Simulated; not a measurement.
## GaAs (F-43m) under uniaxial strain along [110]

Aim: how do the optical modes of GaAs (F-43m) shift and split under this strain?

Method: DFT PBE, scalar-relativistic, plane waves, PAW; PAW set soft_1.

Most raw output is cut from this account.

## (1) The starting structure

Symmetry: F-43m, No. 216, cubic system. Conventional cell: a = 5.654 Å, b = 5.654 Å, c = 5.654 Å, α = 90.00°, β = 90.00°, γ = 90.00°. Ga has 4 As at 2.45 Å nearest. Nearest to As lie 4 Ga at 2.45 Å. Farther neighbours are not listed.

Coordinates:

```cif
data_structure
_symmetry_space_group_name_H-M 'P 1'
_symmetry_Int_Tables_number 1
_cell_length_a 3.9978
_cell_length_b 3.9978
_cell_length_c 3.9978
_cell_angle_alpha 60.000
_cell_angle_beta 60.000
_cell_angle_gamma 60.000
_cell_volume 45.18
loop_
_atom_site_label
_atom_site_type_symbol
_atom_site_fract_x
_atom_site_fract_y
_atom_site_fract_z
_atom_site_occupancy
Ga1 Ga 0.00000 0.00000 0.00000 1
As2 As 0.75000 0.75000 0.75000 1
```

## (2) Bringing the structure to rest

The cell and atoms are relaxed, since residual forces and stress would shift the frequencies.

input.yaml reads:

```yaml
crystal:
  lattice:
    - [0.0, 2.82685, 2.82685]
    - [2.82685, 0.0, 2.82685]
    - [2.82685, 2.82685, 0.0]
  atoms:
    - { symbol: Ga, position: [0.0, 0.0, 0.0] }
    - { symbol: As, position: [0.75, 0.75, 0.75] }
kpoints:
  mp_grid: { grid: [12, 12, 12] }
hamiltonian:
  xc: pbe
  pseudopotentials: { kind: paw, paw: { folder: soft_1 } }
scf:
  occupations: { method: gaussian, width: 0.02 }
output:
  forces: true
  stress: true
  eigenvalues: true
  write_density: true
  write_potential: true
  elf: true
  volumetric_format: npy
relax:
  adjacent_minimum: "off"
  f_tol: 0.005
  max_steps: 80
  cell: { stress_tol: 0.05 }
```

Launch:

```
> dft run input.yaml --threads 4 --pin off --max-ram 10240MiB --backend cpu --events-out ev --progress --plain --runs-dir out
```

It took 9.5 s on 4 threads of Arm Neoverse V1, shared host; peak memory 0.44 GiB.

Relaxation path:

| step | energy less that of the first step (eV) | largest force component (eV/Å) | pressure (GPa) | volume (Å³) |
| --- | --- | --- | --- | --- |
| 1 | 0.0000 | 0.0000 | 3.31 | 45.18 |
| 2 | -0.0209 | 0.0000 | 0.62 | 46.96 |
| 3 | -0.0217 | 0.0000 | 0.05 | 47.39 |
| 4 | -0.0217 | 0.0000 | 0.00 | 47.43 |
| 5* | -0.0222 | 0.0000 | 0.00 | 47.43 |

Relaxation steps marked * repeat the geometry before them on a plane-wave basis chosen anew for their cell, so energy and pressure can jump there.

The run keeps the 24 symmetry operations that it works with, so distortions that break them were not tested.

| conventional cell, symmetrised | before | after | change |
| --- | --- | --- | --- |
| a (Å) | 5.654 | 5.746 | +1.6 % |
| b (Å) | 5.654 | 5.746 | +1.6 % |
| c (Å) | 5.654 | 5.746 | +1.6 % |
| volume (Å³/atom) | 22.59 | 23.71 | +5.0 % |

Final coordinates:

```
Ga As
1.0
     0.00000    2.87295    2.87295
     2.87295    0.00000    2.87295
     2.87295    2.87295    0.00000
Ga As
1 1
Cartesian
  0.0000 0.0000 0.0000
  4.3094 4.3094 4.3094
```

This step gave:

- pressure: 8.47e-4 GPa
- gap on the k-mesh: 0.1614 eV
- volume per atom: 23.71 Å³

Valence density in the ac plane of a cell with a along [110], b along [-110] and c along [001] of the cube at fractional y = 0.000, with atoms of Ga and As within 0.2 Å of it. It is the smooth field of the valence electrons, not physical close to the nuclei.

Ten steps, logarithmic in the rise over the least value, from '_' (0 e/Å³) to '@' (36 e/Å³), each cell a mean:
```
%%++::____________::++%%##--..__________..--##
==::..____________..::==--..______________..--
....________________......__________________..
______________________________________________
______________________________________________
______________________________________________
______________________________________________
______________________________________________
__________....__________________......________
______....::::....____________..::::::..______
______..--****--..__________..::++##++::..____
____..::**@@@@++::..________..--%%@@%%--..____
__....::++%%%%++::....____....--##@@##--....__
::......::====::......::::....::--==--::....::
**==..............::==**++::..............::++
@@**::..________..::**@@%%==....______....==%%
```
Columns run along a (8.1 Å), rows up along c (5.7 Å), edges of the conventional cell, whose origin can differ from the input's. Atoms in or near the plane, at fractional coordinates: Ga at (0.50, 0.00), Ga at (0.00, 0.00), As at (0.75, 0.25), As at (0.25, 0.25).

Electrostatic potential energy in the ac plane of a cell with a along [110], b along [-110] and c along [001] of the cube at fractional y = 0.000, with atoms of Ga and As within 0.2 Å of it. With pseudopotentials it is smooth inside the atoms' cores, unlike the true potential.

Ten even steps from '0' (-8 eV) to '9' (41 eV), each cell a mean:
```
96123333216982133333138
31133333311321233333212
12233333321112333333321
33333333333333333333333
33333333333333333333333
33333333333333333333333
33333333333333333333333
33333333333333333333333
33333223333333332223333
33320000233333310001333
33300330133333201310233
33202882023333105950133
22201661022222104740122
11210000121111200100211
73121112213751121012116
97123333217993133332139
```
Columns run along a (8.1 Å; values clipped at the 3rd and 97th percentile), rows up along c (5.7 Å), edges of the conventional cell, whose origin can differ from the input's. Atoms in or near the plane, at fractional coordinates: Ga at (0.50, 0.00), Ga at (0.00, 0.00), As at (0.75, 0.25), As at (0.25, 0.25).

ELF in the ac plane of a cell with a along [110], b along [-110] and c along [001] of the cube at fractional y = 0.000, with atoms of Ga and As within 0.2 Å of it. It is the smooth field of the valence electrons, not physical close to the nuclei.

Ten even steps from '_' (0.01) to '@' (0.75), each cell a mean:
```
__..----------------..____::--==------==--::__
::::--::..____..::--::::::----::..__..::----::
------..________::----------::..______..::----
--::::____________::------::..__________..::--
....________________........______________....
______________________________________________
________........________________......________
______..--++++--..__________..::==++==::..____
____::++##%%%%##==::______..--**##%%##**--..__
__..==##%%####%%##==..____::**##%%##%%##**::__
..--**##**====**##**--....++####++--++####==..
::++%%%%==....++%%%%++::--##%%##::..::##%%**--
--++@@@@**::::**@@@@++--==##@@%%--..--%%@@##==
--==##@@%%****%%@@##==----++@@@@##**##@@@@++--
__::==%%@@%%%%@@%%==::__..--**@@@@%%@@@@**--..
..__--++########++--__..__::==**######**==::__
```
Columns run along a (8.1 Å), rows up along c (5.7 Å), edges of the conventional cell, whose origin can differ from the input's. Atoms in or near the plane, at fractional coordinates: Ga at (0.50, 0.00), Ga at (0.00, 0.00), As at (0.75, 0.25), As at (0.25, 0.25).

In this step the volume went from 22.59 to 23.71 Å³/atom.

## (3) Tight relaxation

Phonons need small forces and stress, so the relaxation is finished with tight tolerances on 12×12×12 k points.

input.yaml, the sections that differ from step 2:

```yaml
crystal:
  lattice:
    - [0.0, 2.8729471804, 2.8729471804]
    - [2.8729471804, 0.0, 2.8729471804]
    - [2.8729471804, 2.8729471804, 0.0]
  atoms:
    - { symbol: Ga, position: [0.0, 0.0, 0.0] }
    - { symbol: As, position: [0.75, 0.75, 0.75] }
relax:
  adjacent_minimum: "off"
  f_tol: 0.001
  max_steps: 60
  cell: { stress_tol: 0.01 }
# kpoints, hamiltonian, scf, output: as in step 2
```

Wall time 4.2 s (4 threads); peak memory 0.42 GiB; 15 s of CPU time.

Little changed from the start: no atom moved by 0.005 Å and no cell edge by 0.1 %.

This step gave:

- pressure: 8.57e-4 GPa

Valence density in the ac plane of a cell with a along [110], b along [-110] and c along [001] of the cube at fractional y = 0.000, with atoms of Ga and As within 0.2 Å of it. It is the smooth field of the valence electrons, not physical close to the nuclei.

Ten steps, logarithmic in the rise over the least value, from '0' (0 e/Å³) to '9' (36 e/Å³), each cell a mean:
```
85200000025873100000137
42100000012431000000013
11000000001110000000001
00000000000000000000000
00000000000000000000000
00000000000000000000000
00000000000000000000000
00000000000000000000000
00000110000000001110000
00011221100000012221000
00013663100000125752100
00126995210000138983100
01125885211001137973110
21112442111221123432112
64111111124652111111125
96210000126984110001148
```
Columns run along a (8.1 Å), rows up along c (5.7 Å), edges of the conventional cell, whose origin can differ from the input's. Atoms in or near the plane, at fractional coordinates: Ga at (0.50, 0.00), Ga at (0.00, 0.00), As at (0.75, 0.25), As at (0.25, 0.25).

Electrostatic potential energy in the ac plane of a cell with a along [110], b along [-110] and c along [001] of the cube at fractional y = 0.000, with atoms of Ga and As within 0.2 Å of it. With pseudopotentials it is smooth inside the atoms' cores, unlike the true potential.

Ten even steps from '0' (-8 eV) to '9' (41 eV), each cell a mean:
```
96123333216982133333138
31133333311321233333212
12233333321112333333321
33333333333333333333333
33333333333333333333333
33333333333333333333333
33333333333333333333333
33333333333333333333333
33333223333333332223333
33320000233333310001333
33300330133333201310233
33202882023333105950133
22201661022222104740122
11210000121111200100211
73121112213751121012116
97123333217993133332139
```
Columns run along a (8.1 Å; values clipped at the 3rd and 97th percentile), rows up along c (5.7 Å), edges of the conventional cell, whose origin can differ from the input's. Atoms in or near the plane, at fractional coordinates: Ga at (0.50, 0.00), Ga at (0.00, 0.00), As at (0.75, 0.25), As at (0.25, 0.25).

ELF in the ac plane of a cell with a along [110], b along [-110] and c along [001] of the cube at fractional y = 0.000, with atoms of Ga and As within 0.2 Å of it. It is the smooth field of the valence electrons, not physical close to the nuclei.

Ten even steps from '_' (0.01) to '@' (0.75), each cell a mean:
```
__..----------------..____::--==------==--::__
::::--::..____..::--::::::----::..__..::----::
------..________::----------::..______..::----
--::::____________::------::..__________..::--
....________________........______________....
______________________________________________
________........________________......________
______..--++++--..__________..::==++==::..____
____::++##%%%%##==::______..--**##%%##**--..__
__..==##%%####%%##==..____::**##%%##%%##**::__
..--**##**====**##**--....++####++--++####==..
::++%%%%==....++%%%%++::--##%%##::..::##%%**--
--++@@@@**::::**@@@@++--==##@@%%--..--%%@@##==
--==##@@%%****%%@@##==----++@@@@##**##@@@@++--
__::==%%@@%%%%@@%%==::__..--**@@@@%%@@@@**--..
..__--++########++--__..__::==**######**==::__
```
Columns run along a (8.1 Å), rows up along c (5.7 Å), edges of the conventional cell, whose origin can differ from the input's. Atoms in or near the plane, at fractional coordinates: Ga at (0.50, 0.00), Ga at (0.00, 0.00), As at (0.75, 0.25), As at (0.25, 0.25).

The forces vanish by symmetry and the pressure is 0.001 GPa, within the tolerances set. The cell now holds 23.71 Å³/atom.

## (4) Zone-centre response at rest

Phonons follow from the second derivative of the energy, found here by linear response.

The modes at rest are the reference of the series.

input.yaml, the sections that differ from step 3:

```yaml
output:
  eigenvalues: true
phonons:
  method: dfpt
# crystal, kpoints, hamiltonian, scf: as in step 3
# relax: removed
```

Run time: 13 s. Hardware: 4 threads; peak memory 0.72 GiB; 50 s of CPU time.

This step gave:

- sum-rule residual before enforcement: 1.26e-5 eV/Å²
- point group: -43m
- highest optical mode at the zone centre (no LO-TO term): 251.9 cm⁻¹
- lowest optical zone-centre mode: 251.9 cm⁻¹

Without the LO-TO term. Patterns of degenerate modes are one choice out of their space. The modes at Γ (shares of kinetic energy by element, %):

| mode | frequency (cm⁻¹) | symmetry | Ga % | As % |
| --- | --- | --- | --- | --- |
| 1 | 0.0 | acoustic | 48 | 52 |
| 2 | 0.0 | acoustic | 48 | 52 |
| 3 | 0.0 | acoustic | 48 | 52 |
| 4 | 251.9 | T2 | 52 | 48 |
| 5 | 251.9 | T2 | 52 | 48 |
| 6 | 251.9 | T2 | 52 | 48 |

Displacements in mode 4 (251.9 cm⁻¹), the largest set to 1:
```
Ga1  0.00  1.00  0.00
As2  0.00 -0.93  0.00
```

Before it was imposed, the acoustic sum rule was missed by 1.3e-5 eV/Å². Small misses are needed for a sound result but don't prove that mesh and cutoff are converged. The lowest optical mode is real, 252 cm⁻¹.

## (5) A member of the series: uniaxial strain of +4 % along [110]

The cell takes a uniaxial strain of +4 % along [110]. The strained length and the angles are held, while the rest of the cell and the atoms relax.

input.yaml, the sections that differ from step 4:

```yaml
crystal:
  lattice:
    - [0.0577719927, 2.930093075, 2.8369898459]
    - [2.930093075, 0.0577719927, 2.8369898459]
    - [2.9878650676, 2.9878650676, 0.0]
  atoms:
    - { symbol: Ga, position: [-0.0018415022, -0.0018415022, 0.0018415022] }
    - { symbol: As, position: [0.7518415022, 0.7518415022, 0.7481584978] }
  conventional_axes: [[0, 0, 1], [1, -1, 0], [1, 1, -1]]
output:
  forces: true
  stress: true
  eigenvalues: true
relax:
  adjacent_minimum: "off"
  f_tol: 0.001
  max_steps: 60
  cell: { stress_tol: 0.01, fix: [a, angles] }
# kpoints, hamiltonian, scf: as in step 4
# phonons: removed
```

Run time: 25 s. Hardware: 4 threads; peak memory 0.6 GiB.

Relaxation path:

| step | energy less that of the first step (eV) | largest force component (eV/Å) | pressure (GPa) | volume (Å³) |
| --- | --- | --- | --- | --- |
| 1 | 0.0000 | 0.0482 | -1.45 | 48.69 |
| 2 | -0.0004 | 0.0001 | -1.24 | 48.49 |
| 3 | -0.0004 | 0.0007 | -1.23 | 48.48 |
| 4* | -0.0004 | 0.0007 | -1.23 | 48.48 |

Relaxation steps marked * repeat the geometry before them on a plane-wave basis chosen anew for their cell, so energy and pressure can jump there.

The run keeps the 4 symmetry operations that it works with, so distortions that break them were not tested.

| conventional cell, symmetrised | before | after | change |
| --- | --- | --- | --- |
| a (Å) | 4.062 | 4.062 | -0.0 % |
| b (Å) | 4.225 | 4.225 | -0.0 % |
| c (Å) | 5.674 | 5.650 | -0.4 % |
| volume (Å³/atom) | 24.35 | 24.24 | -0.4 % |

Final coordinates:

```xyz
2
Lattice="0.0578 2.9301 2.8248 2.9301 0.0578 2.8248 2.9879 2.9879 0.0000" Properties=species:S:1:pos:R:3 pbc="T T T"
Ga    0.0000    0.0000   -0.0137
As    4.4818    4.4818    4.2508
```

This step gave:

| Quantity | Value |
| --- | --- |
| pressure | -1.233 GPa |
| volume per atom | 24.24 Å³ |
| gap on the k-mesh | 0.1086 eV |

The largest force component left is 0.67 meV/Å.

## (6) Modes of this member: uniaxial strain of +4 % along [110]

The zone-centre modes follow for uniaxial strain of +4 % along [110].

input.yaml, the sections that differ from step 5:

```yaml
crystal:
  lattice:
    - [0.0578085465, 2.9300565211, 2.8247582938]
    - [2.9300565211, 0.0578085465, 2.8247582938]
    - [2.9878650676, 2.9878650676, -1.0e-10]
  atoms:
    - { symbol: Ga, position: [-0.0024264945, -0.0024264945, 0.0024264945] }
    - { symbol: As, position: [0.7524264945, 0.7524264945, 0.7475735055] }
output:
  eigenvalues: true
phonons:
  method: dfpt
# kpoints, hamiltonian, scf: as in step 5
# relax: removed
```

It took 58 s on 4 threads; peak memory 1.4 GiB.

Numbers from this step:

* sum-rule residual before enforcement: 3.02e-5 eV/Å²
* point group: mm2
* highest optical mode at the zone centre (no LO-TO term): 249.8 cm⁻¹
* lowest optical zone-centre mode: 235.4 cm⁻¹

Without the LO-TO term. Patterns of degenerate modes are one choice out of their space. Modes at Γ, with each element's share of the kinetic energy:

| mode | frequency (cm⁻¹) | symmetry | Ga % | As % |
| --- | --- | --- | --- | --- |
| 1 | 0.0 | acoustic | 48 | 52 |
| 2 | 0.0 | acoustic | 48 | 52 |
| 3 | 0.0 | acoustic | 48 | 52 |
| 4 | 235.4 | B2 | 52 | 48 |
| 5 | 244.7 | A1 | 52 | 48 |
| 6 | 249.8 | B1 | 52 | 48 |

Displacements in mode 4 (235.4 cm⁻¹), the largest set to 1:
```
Ga1  1.00  1.00  0.00
As2 -0.93 -0.93  0.00
```

Displacements in mode 6 (249.8 cm⁻¹), the largest set to 1:
```
Ga1 -1.00  1.00  0.00
As2  0.93 -0.93  0.00
```

Without the LO-TO term the lowest optical mode is real, 235 cm⁻¹, and the highest lies at 249.8 cm⁻¹.

## (7) A member of the series: uniaxial strain of -4 % along [110]

The cell takes a uniaxial strain of -4 % along [110]. The strained length and the angles are held, while the rest of the cell and the atoms relax.

input.yaml, the sections that differ from step 6:

```yaml
crystal:
  lattice:
    - [-0.0583824464, 2.8164117396, 2.9080842109]
    - [2.8164117396, -0.0583824464, 2.9080842109]
    - [2.7580292932, 2.7580292932, 0.0]
  atoms:
    - { symbol: Ga, position: [0.0020232359, 0.0020232359, -0.0020232359] }
    - { symbol: As, position: [0.7479767641, 0.7479767641, 0.7520232359] }
  conventional_axes: [[0, 0, 1], [1, -1, 0], [1, 1, -1]]
output:
  forces: true
  stress: true
  eigenvalues: true
relax:
  adjacent_minimum: "off"
  f_tol: 0.001
  max_steps: 60
  cell: { stress_tol: 0.01, fix: [a, angles] }
# kpoints, hamiltonian, scf: as in step 6
# phonons: removed
```

Elapsed: 24 s, on 4 threads; peak memory 0.59 GiB.

[end of part 1 of 2]

[Logs are printed without paths, hosts, clocks, repeated set-up lines and the standing remarks that a program may print on its own settings, such as how far it seeks lower states.]

[Hosts, paths, dates, database ids (printed as entryN), source tags and the programs' standing remarks are cut or masked in the printed files.]
